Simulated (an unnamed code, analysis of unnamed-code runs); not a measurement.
# Al_i (6-fold void) in AlH3 (R-3c), charge +3

Wanted: the geometry of Al_i (6-fold void) at charge +3 in AlH3 (R-3c), and the states that it brings. We take a cell of 64 host atoms with 1 Al put in.

Method: plane-wave PAW DFT, r2SCAN; relaxation and single points of a defect supercell at fixed charge in a uniform background, in the unnamed code.

## 1. The starting structure

The cell holds 65 atoms: 17 Al and 48 H. Cell: a = 9.361 Å, b = 9.361 Å, c = 9.361 Å, α = 56.5°, β = 56.5°, γ = 56.5°. It derives from AlH3 (space group R-3c). Nearest the centre at fractional (0.091, 0.091, 0.091): Al65 at 0.00 Å, H16 at 1.81 Å, H36 at 1.81 Å, H19 at 1.81 Å, H37 at 1.84 Å, H22 at 1.84 Å, H15 at 1.84 Å, Al2 at 2.13 Å. The cell carries charge +3.

Screening for the image-charge correction: ε∞ = (5.03, 5.03, 5.22), ε0 = (11.55, 11.55, 14.49), computed on the host (DFPT, PBEsol, on the LDA cell), and a cell off the functional's own equilibrium shifts the ionic part.

The cell's shortest repeat is 8.9 Å.

## 2. Relaxing the atoms, r2SCAN

Each atom starts 0.05 Å or so off its site in a random direction: a symmetric start keeps its symmetry, and would miss off-centre moves and Jahn–Teller distortions. Forces are taken at the zone centre alone. The cell holds 3 electrons fewer than the neutral one, with a uniform background that keeps it neutral on the whole.

The input, qp3.relax_smeared/input.yaml:

```yaml
crystal:
  lattice:
    - [4.43078852, 2.55811698, 7.83939977]
    - [-4.43078852, 2.55811698, 7.83939977]
    - [0.0, -5.11623385, 7.8393998]
  atoms:
    - { symbol: Al, position: [0.25, 0.25, 0.25] }
    - { symbol: Al, position: [0.0, 0.0, 0.0] }
    - { symbol: H, position: [0.18873475, 0.375, 0.06126525] }
    - { symbol: H, position: [0.375, 0.06126525, 0.18873475] }
    - { symbol: H, position: [0.43873475, 0.31126525, 0.125] }
    - { symbol: H, position: [0.125, 0.43873475, 0.31126525] }
    - { symbol: H, position: [0.31126525, 0.125, 0.43873475] }
    - { symbol: H, position: [0.06126525, 0.18873475, 0.375] }
    - { symbol: Al, position: [0.25, 0.25, 0.75] }
    - { symbol: Al, position: [0.0, 0.0, 0.5] }
    - { symbol: H, position: [0.18873475, 0.375, 0.56126525] }
    - { symbol: H, position: [0.375, 0.06126525, 0.68873475] }
    - { symbol: H, position: [0.43873475, 0.31126525, 0.625] }
    - { symbol: H, position: [0.125, 0.43873475, 0.81126525] }
    - { symbol: H, position: [0.31126525, 0.125, 0.93873475] }
    - { symbol: H, position: [0.06126525, 0.18873475, 0.875] }
    - { symbol: Al, position: [0.25, 0.75, 0.25] }
    - { symbol: Al, position: [0.0, 0.5, 0.0] }
    - { symbol: H, position: [0.18873475, 0.875, 0.06126525] }
    - { symbol: H, position: [0.375, 0.56126525, 0.18873475] }
    - { symbol: H, position: [0.43873475, 0.81126525, 0.125] }
    - { symbol: H, position: [0.125, 0.93873475, 0.31126525] }
    - { symbol: H, position: [0.31126525, 0.625, 0.43873475] }
    - { symbol: H, position: [0.06126525, 0.68873475, 0.375] }
    - { symbol: Al, position: [0.25, 0.75, 0.75] }
    - { symbol: Al, position: [0.0, 0.5, 0.5] }
    - { symbol: H, position: [0.18873475, 0.875, 0.56126525] }
    - { symbol: H, position: [0.375, 0.56126525, 0.68873475] }
    - { symbol: H, position: [0.43873475, 0.81126525, 0.625] }
    - { symbol: H, position: [0.125, 0.93873475, 0.81126525] }
    - { symbol: H, position: [0.31126525, 0.625, 0.93873475] }
    - { symbol: H, position: [0.06126525, 0.68873475, 0.875] }
    - { symbol: Al, position: [0.75, 0.25, 0.25] }
    - { symbol: Al, position: [0.5, 0.0, 0.0] }
    - { symbol: H, position: [0.68873475, 0.375, 0.06126525] }
    - { symbol: H, position: [0.875, 0.06126525, 0.18873475] }
    - { symbol: H, position: [0.93873475, 0.31126525, 0.125] }
    - { symbol: H, position: [0.625, 0.43873475, 0.31126525] }
    - { symbol: H, position: [0.81126525, 0.125, 0.43873475] }
    - { symbol: H, position: [0.56126525, 0.18873475, 0.375] }
    - { symbol: Al, position: [0.75, 0.25, 0.75] }
    - { symbol: Al, position: [0.5, 0.0, 0.5] }
    - { symbol: H, position: [0.68873475, 0.375, 0.56126525] }
    - { symbol: H, position: [0.875, 0.06126525, 0.68873475] }
    - { symbol: H, position: [0.93873475, 0.31126525, 0.625] }
    - { symbol: H, position: [0.625, 0.43873475, 0.81126525] }
    - { symbol: H, position: [0.81126525, 0.125, 0.93873475] }
    - { symbol: H, position: [0.56126525, 0.18873475, 0.875] }
    - { symbol: Al, position: [0.75, 0.75, 0.25] }
    - { symbol: Al, position: [0.5, 0.5, 0.0] }
    - { symbol: H, position: [0.68873475, 0.875, 0.06126525] }
    - { symbol: H, position: [0.875, 0.56126525, 0.18873475] }
    - { symbol: H, position: [0.93873475, 0.81126525, 0.125] }
    - { symbol: H, position: [0.625, 0.93873475, 0.31126525] }
    - { symbol: H, position: [0.81126525, 0.625, 0.43873475] }
    - { symbol: H, position: [0.56126525, 0.68873475, 0.375] }
    - { symbol: Al, position: [0.75, 0.75, 0.75] }
    - { symbol: Al, position: [0.5, 0.5, 0.5] }
    - { symbol: H, position: [0.68873475, 0.875, 0.56126525] }
    - { symbol: H, position: [0.875, 0.56126525, 0.68873475] }
    - { symbol: H, position: [0.93873475, 0.81126525, 0.625] }
    - { symbol: H, position: [0.625, 0.93873475, 0.81126525] }
    - { symbol: H, position: [0.81126525, 0.625, 0.93873475] }
    - { symbol: H, position: [0.56126525, 0.68873475, 0.875] }
    - { symbol: Al, position: [0.090567, 0.090567, 0.090567] }
  host:
    repeats: [2, 2, 2]
    atoms:
      - { symbol: Al, position: [0.5, 0.5, 0.5] }
      - { symbol: Al, position: [0.0, 0.0, 0.0] }
      # ... 6 more atoms of the perfect host
total_charge: 3
basis:
  ecutwfc: 500
  xc_grid: 2
hamiltonian:
  xc: r2scan
  pseudopotentials: { kind: paw, paw: { folder: soft_1 } }
kpoints:
  mp_grid: { grid: [1, 1, 1] }
scf:
  occupations: { method: fermi_dirac, width: 0.01 }
  max_iter: 60
output:
  forces: true
  charged_corrections:
    epsilon: [5.03, 5.03, 5.22]
    static_epsilon: [11.55, 11.55, 14.49]
    defect_position: [0.090567, 0.090567, 0.090567]
relax:
  f_tol: 0.01
  max_steps: 80
  random_displacement: { amplitude: 0.05, seed: 9577 }
checkpoint:
  write: "../qp3.relax_smeared.run"
  compress: false
  write_wavefunctions: true
  write_every: 100000
```

Run with:

```
$ dft run input.yaml --threads 4 --pin off --max-ram 7536MiB --backend cpu --events-out ev --progress --plain --runs-dir out
```

Numbers of over 12 decimals in the logs are rounded to 6 here.

What it wrote:

```text
[... repeated set-up lines and file paths are left out, and long positions are rounded to six places ...]
Engine: dft, aarch64-unknown-linux-gnu
Pseudopotentials: kind: paw
Pseudopotential: Al, paw, valence charge 3, recommended cutoff 500 eV (meta_gga), soft_1/Al.paw
Pseudopotential: H, paw, valence charge 1, recommended cutoff 500 eV (meta_gga), soft_1/H.paw
Functional definition: r2SCAN
  parameter k0 = 0.174
  parameter k1 = 0.065
  parameter a1 = 4.9479
  exchange = r2scan_x(k0 = k0, k1 = k1, a1 = a1)
  correlation = r2scan_c
Crystal: 65 atoms, lattice volume = 533.133 Å³
Basis set: ecut = 500 eV, 13517 PW (Γ), exchange–correlation on 144×144×144 points (8 copies of the dense FFT grid, shifted against one another)
Bands: 113, of which v1, the nominal top of the filled ones, is band 48 counted from 1 (47 counted from 0)
Symmetry: 1 space group operations
k-points: 1
Non-local potential: Al, projectors of the file, l = 0: 2, l = 1: 2, l = 2: 1
Non-local potential: H, projectors of the file, l = 0: 2, l = 1: 1
PAW form: soft (Blöchl's): semilocal exchange-correlation on the pseudo side does not see the compensation charge
PAW frozen core: Al, regenerated for the run's functional (the file was generated under x = pbe(κ = 0.804, μ = 0.219515), c = pbe(β = 0.066725))
PAW one-centre angular grid: Al, 302 points (default); XC on 160 Gauss nodes
PAW one-centre angular grid: H, 302 points (default); XC on 160 Gauss nodes
Initial density: superposition of atomic densities (chi_scale 0.1, normalization cell, long waves kept (reshape's long-wave potential 0.06 eV rms))
Initial wavefunctions: pseudopotential atomic-orbital guess
Functional: x = r2scan, c = r2scan; τ floored in thin density (d = 2e-4 eV/Å³)
SCF iter   1: F=—  HF=-9965.650274 eV  |F-HF|=—  |Δ(HF+E_count)|=         —  Δρ=9.51e-2  dr2=3.77e1  dr2_τ=3.26e-1  ethr=3.10e-3  ⟨swp⟩=6.0  Hψ=560  notcnv=0  defer=37
preconditioner: auto → Resta (q_TF=auto, 2.050 Å⁻¹)  ε∞=2.6  [insulator: Δε(μ)=2.977 eV  Ē_g=12.635 eV  σ=0.010 eV  W_gap=1.00  n_scr=70 (ndim 8)  ℏωp=15.8 eV  f_vac=0.000  D(μ)=0.00/eV (n_scr^D=0)  ε∞_Penn≈2.6]
SCF iter   2: F=—  HF=-9961.180453 eV  |F-HF|=—  |Δ(HF+E_count)|=    4.47e0  Δρ=4.85e-2  dr2=1.01e1  dr2_τ=2.01e-1  ethr=3.10e-3  ⟨swp⟩=3.0  Hψ=185  notcnv=0  defer=58
SCF iter   3: F=—  HF=-9960.165596 eV  |F-HF|=—  |Δ(HF+E_count)|=    1.01e0  Δρ=3.97e-3  dr2=4.95e-2  dr2_τ=4.21e-3  ethr=3.10e-3  ⟨swp⟩=2.0  Hψ=177  notcnv=0  defer=58
SCF iter   4: F=—  HF=-9960.212116 eV  |F-HF|=—  |Δ(HF+E_count)|=   4.65e-2  Δρ=1.20e-3  dr2=4.58e-3  dr2_τ=3.90e-4  ethr=5.16e-5  ⟨swp⟩=2.0  Hψ=109  notcnv=0  defer=58
SCF iter   5: F=—  HF=-9960.217007 eV  |F-HF|=—  |Δ(HF+E_count)|=   4.89e-3  Δρ=9.82e-5  dr2=7.87e-5  dr2_τ=1.48e-6  ethr=4.77e-6  ⟨swp⟩=2.0  Hψ=110  notcnv=0  defer=58
SCF iter   6: F=—  HF=-9960.217119 eV  |F-HF|=—  |Δ(HF+E_count)|=   1.11e-4  Δρ=2.61e-5  dr2=5.01e-6  dr2_τ=8.64e-8  ethr=8.20e-8  ⟨swp⟩=3.0  Hψ=162  notcnv=0  defer=58
SCF iter   7: F=-9960.217120 eV  HF=-9960.217120 eV  |F-HF|=9.92e-9  |Δ(HF+E_count)|=   1.13e-6  Δρ=3.99e-6  dr2=1.33e-7  dr2_τ=2.03e-9  ethr=2.60e-9  ⟨swp⟩=4.0  Hψ=248  notcnv=0
SCF 1 converged in 7 iterations: F = -9960.217120 eV  dr2 = 1.33e-7
  greatest PAW one-centre occupation: 0.420 electrons in one spin orbital (limit 2), on the Al atom at site 64 (counted from 0), in its partial waves of l = 0
relax step   1: F+E_penalty+E_count = -9960.21711981 eV  Δ(F+E_penalty+E_count) = +0.000e0 eV  max|allowed force component| = 9.250e0 eV/Å  Δτ_max = 0.0000 Å  (7 SCF iters, dr2 threshold 2.50e-6 eV, accepted)
[... the SCF cycles and remarks between the steps are left out from here to the last step ...]
relax step   2: F+E_penalty+E_count = -9964.80966309 eV  Δ(F+E_penalty+E_count) = -4.593e0 eV  max|allowed force component| = 2.650e0 eV/Å  Δτ_max = 0.1969 Å  (5 SCF iters, dr2 threshold 1.00e-4 eV, accepted)
relax step   3: F+E_penalty+E_count = -9965.44391837 eV  Δ(F+E_penalty+E_count) = -6.343e-1 eV  max|allowed force component| = 3.344e-1 eV/Å  Δτ_max = 0.2000 Å  (6 SCF iters, dr2 threshold 1.00e-4 eV, accepted)
relax step   4: F+E_penalty+E_count = -9965.62729980 eV  Δ(F+E_penalty+E_count) = -1.834e-1 eV  max|allowed force component| = 8.090e-2 eV/Å  Δτ_max = 0.1147 Å  (5 SCF iters, dr2 threshold 6.99e-6 eV, accepted)
relax step   5: F+E_penalty+E_count = -9965.63487847 eV  Δ(F+E_penalty+E_count) = -7.579e-3 eV  max|allowed force component| = 1.239e-2 eV/Å  Δτ_max = 0.0237 Å  (5 SCF iters, dr2 threshold 4.09e-7 eV, accepted)
SCF iter   1: F=—  HF=-9965.635083 eV  |F-HF|=—  |Δ(HF+E_count)|=         —  Δρ=3.43e-4  dr2=4.31e-4  dr2_τ=1.86e-5  ethr=5.21e-6  ⟨swp⟩=4.0  Hψ=239  notcnv=0  defer=58
SCF iter   2: F=—  HF=-9965.635035 eV  |F-HF|=—  |Δ(HF+E_count)|=   4.83e-5  Δρ=1.84e-4  dr2=1.16e-4  dr2_τ=1.78e-6  ethr=4.49e-7  ⟨swp⟩=1.0  Hψ=130  notcnv=0  defer=58
SCF iter   3: F=—  HF=-9965.635028 eV  |F-HF|=—  |Δ(HF+E_count)|=   6.61e-6  Δρ=9.88e-6  dr2=5.43e-7  dr2_τ=1.13e-8  ethr=1.21e-7  ⟨swp⟩=2.0  Hψ=103  notcnv=0  defer=58
SCF iter   4: F=—  HF=-9965.635124 eV  |F-HF|=—  |Δ(HF+E_count)|=   9.60e-5  Δρ=2.72e-6  dr2=3.04e-8  dr2_τ=9.61e-10  ethr=1.04e-10  ⟨swp⟩=4.0  Hψ=260  notcnv=0
SCF iter   5: F=-9965.635124 eV  HF=-9965.635124 eV  |F-HF|=1.06e-9  |Δ(HF+E_count)|=   4.51e-8  Δρ=4.81e-7  dr2=7.91e-10  dr2_τ=2.84e-11  ethr=3.16e-11  ⟨swp⟩=1.0  Hψ=220  notcnv=0
SCF 6 converged in 5 iterations: F = -9965.635124 eV  dr2 = 7.91e-10
relax step   6: F+E_penalty+E_count = -9965.63512409 eV  Δ(F+E_penalty+E_count) = -2.456e-4 eV  max|allowed force component| = 4.339e-3 eV/Å  Δτ_max = 0.0037 Å  (5 SCF iters, accepted)
NSCF: frozen V_eff on 1 k-points
the band table was solved once a step of the walk had ended and its energy, with any forces and stress, was formed, with the checks that follow a solve (724 applications of the Hamiltonian). They found nothing against the state; [...]
iter 1 solved again at ethr=1.00e-12 eV; its pass at ethr=3.10e-3 eV (dr2=7.95e-10 eV) is discarded
SCF iter   1: F=—  HF=-9965.635124 eV  |F-HF|=—  |Δ(HF+E_count)|=         —  Δρ=4.80e-7  dr2=7.93e-10  dr2_τ=2.83e-11  ethr=1.00e-12  ⟨swp⟩=1.0  Hψ=314  notcnv=0
SCF iter   2: F=-9965.635124 eV  HF=-9965.635124 eV  |F-HF|=4.33e-10  |Δ(HF+E_count)|=  7.66e-10  Δρ=2.82e-7  dr2=2.78e-10  dr2_τ=9.16e-12  ethr=1.00e-12  ⟨swp⟩=2.0  Hψ=165  notcnv=0
SCF 7 converged in 2 iterations: F = -9965.635124 eV  dr2 = 2.78e-10
NSCF: frozen V_eff on 1 k-points
the band table was solved once a step of the walk had ended and its energy, with any forces and stress, was formed, with the checks that follow a solve (450 applications of the Hamiltonian). They found nothing against the state; [...]
SCF converged after 2 iterations
Free energy (F): -9965.635124 eV
Harris-Foulkes:  -9965.635124 eV  (|F-HF|=4.33e-10)
Internal energy: -9965.635124 eV  (E = F + TS)
E sigma→0 (E₀):  -9965.635124 eV
Fermi energy:    2.675624 eV
--- Per-component energies (eV) ---
  E_band       = -202.152120
  E_kinetic    = 1060.925433
  E_local      = -648.679326  (includes V_loc(G=0)·N_el)
  E_nonlocal   = 169.606635
  E_hartree    = 192.143151
  E_xc         = -1020.541496
  E_vxc        = -1120.461110  (∫ρ·V_xc dr)
  E_paw        = -8100.117824  (= ΣΔE_a)
  E_vpaw       = -93.148974  (= ΣTr[D̂ρ^β])
  E_aug_tail   = -0.004320  (compensation charges beyond the density's cutoff)
  E_vtau       = 45.323240  (kinetic-family band-sum trace: ∫τ·v_τ [+ j·A + Jᵃ·Aᵃ] dr)
  E_ewald      = -1617.945541
  E_core_change = -1.021837  (= ΣΔE_core)
  E_smearing   = -0.000000  (= −TS)
  E_closure    = -0.000000  (closes the sum)
  E_deformation_potential = 32.183861  (in the stress; not in F)
  Σ components = -9965.635124   (vs F -9965.635124, Δ=0.00e0)
--- Forces (eV/Å), atoms counted from 1 ---
  atom   1  Al     0.00001198    -0.00074435     0.00042858
  atom   2  Al    -0.00039511     0.00056349     0.00166953
  [... 6 atoms left out ...]
  atom   9  Al    -0.00007147     0.00158890    -0.00014428
  [... 5 atoms left out ...]
  atom  15  H      0.00041848     0.00088835     0.00128230
  atom  16  H     -0.00187392     0.00151697     0.00029007
  atom  17  Al     0.00133533    -0.00059286     0.00064041
  [... 1 atom left out ...]
  atom  19  H      0.00299415     0.00154944     0.00012922
  [... 2 atoms left out ...]
  atom  22  H     -0.00014861    -0.00093169     0.00119804
  [... 13 atoms left out ...]
  atom  36  H     -0.00115504    -0.00366502    -0.00024000
  atom  37  H     -0.00039345    -0.00061010     0.00085878
  [... 27 atoms left out ...]
  atom  65  Al    -0.00032686     0.00041007    -0.00433600
  max |Σ_I F_I| component: 1.11e-4 eV/Å
--- Charged-cell corrections in eV (Makov–Payne, q = +3.000 e, ε = [11.550, 11.550, 14.490]) ---
  F (periodic)     = -9965.635124  (uncorrected; the corrections below are reported, never added to it)
  E_corr1          = +1.852613  (monopole, q²α_M/2ε̄L, of the cell on which ε is isotropic)
  F Makov-Payne    = -9963.782511  (F + E_corr1; no measured alignment; for a localised charge, not one spread in a band: unchecked)
  no potential alignment in this run, which stands beside a crystal: run the host's input off dft write-host-input, and read the two finished runs by dft place-levels (neither reads a slab, a wire or a sheet, whose cell leaves a vacuum)
--- Band table (eV) ---
  k-point 0: bands = ["-8.1049", "-6.4988", "-5.6903", "-5.5052", [... 105 left out ...] "13.4136", "13.4142", "13.4770", "13.6680"]
--- Relaxed structure (6 steps of the walk, 6 accepted, 0 SCFs on fresh bases) ---
  F+E_penalty+E_count = -9965.63512409 eV   max|allowed force component| = 4.339e-3 eV/Å
  atoms:
    - { symbol: Al, position: [0.251320, 0.250877, 0.250361] }
    - { symbol: Al, position: [-0.014162, -0.014668, -0.015095] }
    [... 6 atoms left out ...]
    - { symbol: Al, position: [0.261118, 0.269009, 0.716812] }
    [... 5 atoms left out ...]
    - { symbol: H, position: [0.295844, 0.129030, 0.949750] }
    - { symbol: H, position: [0.058155, 0.185481, 0.888393] }
    - { symbol: Al, position: [0.269462, 0.717266, 0.260219] }
    [... 1 atom left out ...]
    - { symbol: H, position: [0.185889, 0.888889, 0.057226] }
    [... 2 atoms left out ...]
    - { symbol: H, position: [0.129504, 0.950233, 0.294894] }
    [... 13 atoms left out ...]
    - { symbol: H, position: [0.889373, 0.057712, 0.184954] }
    - { symbol: H, position: [0.950723, 0.295410, 0.128529] }
    [... 27 atoms left out ...]
    - { symbol: Al, position: [0.095158, 0.094698, 0.094214] }
```

The job ended after 28 s (4 threads of Arm Neoverse V1, shared host; peak memory 0.78 GiB; 1.8 min of CPU time).

Step by step:

```
step  energy less that of the first step (eV)  largest force component (eV/Å)
   1                                   0.0000                          9.2496
   2                                  -4.5925                          2.6504
   3                                  -5.2268                          0.3344
   4                                  -5.4102                          0.0809
   5                                  -5.4178                          0.0124
   6                                  -5.4180                          0.0043
```

The atoms that moved most (Å, from the sites as typed, ahead of the random displacement, the mean shift of all atoms taken out):

```
atom      dx      dy      dz  length
 Al2   0.000   0.000  -0.349   0.349
Al17   0.229  -0.090  -0.028   0.248
Al33  -0.192  -0.154  -0.028   0.248
 Al9  -0.037   0.243  -0.028   0.248
 H20   0.137  -0.097  -0.053   0.176
 H40  -0.152  -0.070  -0.053   0.176
 H11   0.015   0.167  -0.053   0.176
Al10  -0.076  -0.104   0.107   0.167
```

The largest force component ends at 0.0043 eV/Å, within the tolerance of 0.01 eV/Å. The energy fell by 5.42 eV, counted from the randomly displaced start.

Neighbours of Al65 at the end:

| atom | distance (Å) |
| --- | --- |
| H22 | 1.686 |
| H15 | 1.686 |
| H37 | 1.686 |
| H36 | 1.777 |
| H19 | 1.777 |
| H16 | 1.777 |
| Al2 | 2.571 |
| Al9 | 2.817 |
| Al17 | 2.817 |
| Al33 | 2.817 |

[end of part 1 of 2]

[Logs are printed without paths, hosts, clocks, repeated set-up lines and the standing remarks that a program may print on its own settings, such as how far it seeks lower states.]

[Hosts, paths, dates, database ids (printed as entryN), source tags and the programs' standing remarks are cut or masked in the printed files.]

[A defect's name tells the site on which it was built; relaxed atoms can leave that site.]

[For some hosts the program warned that the k-mesh of the response run may be too coarse for force constants and the static dielectric constant; such warnings are not shown here.]
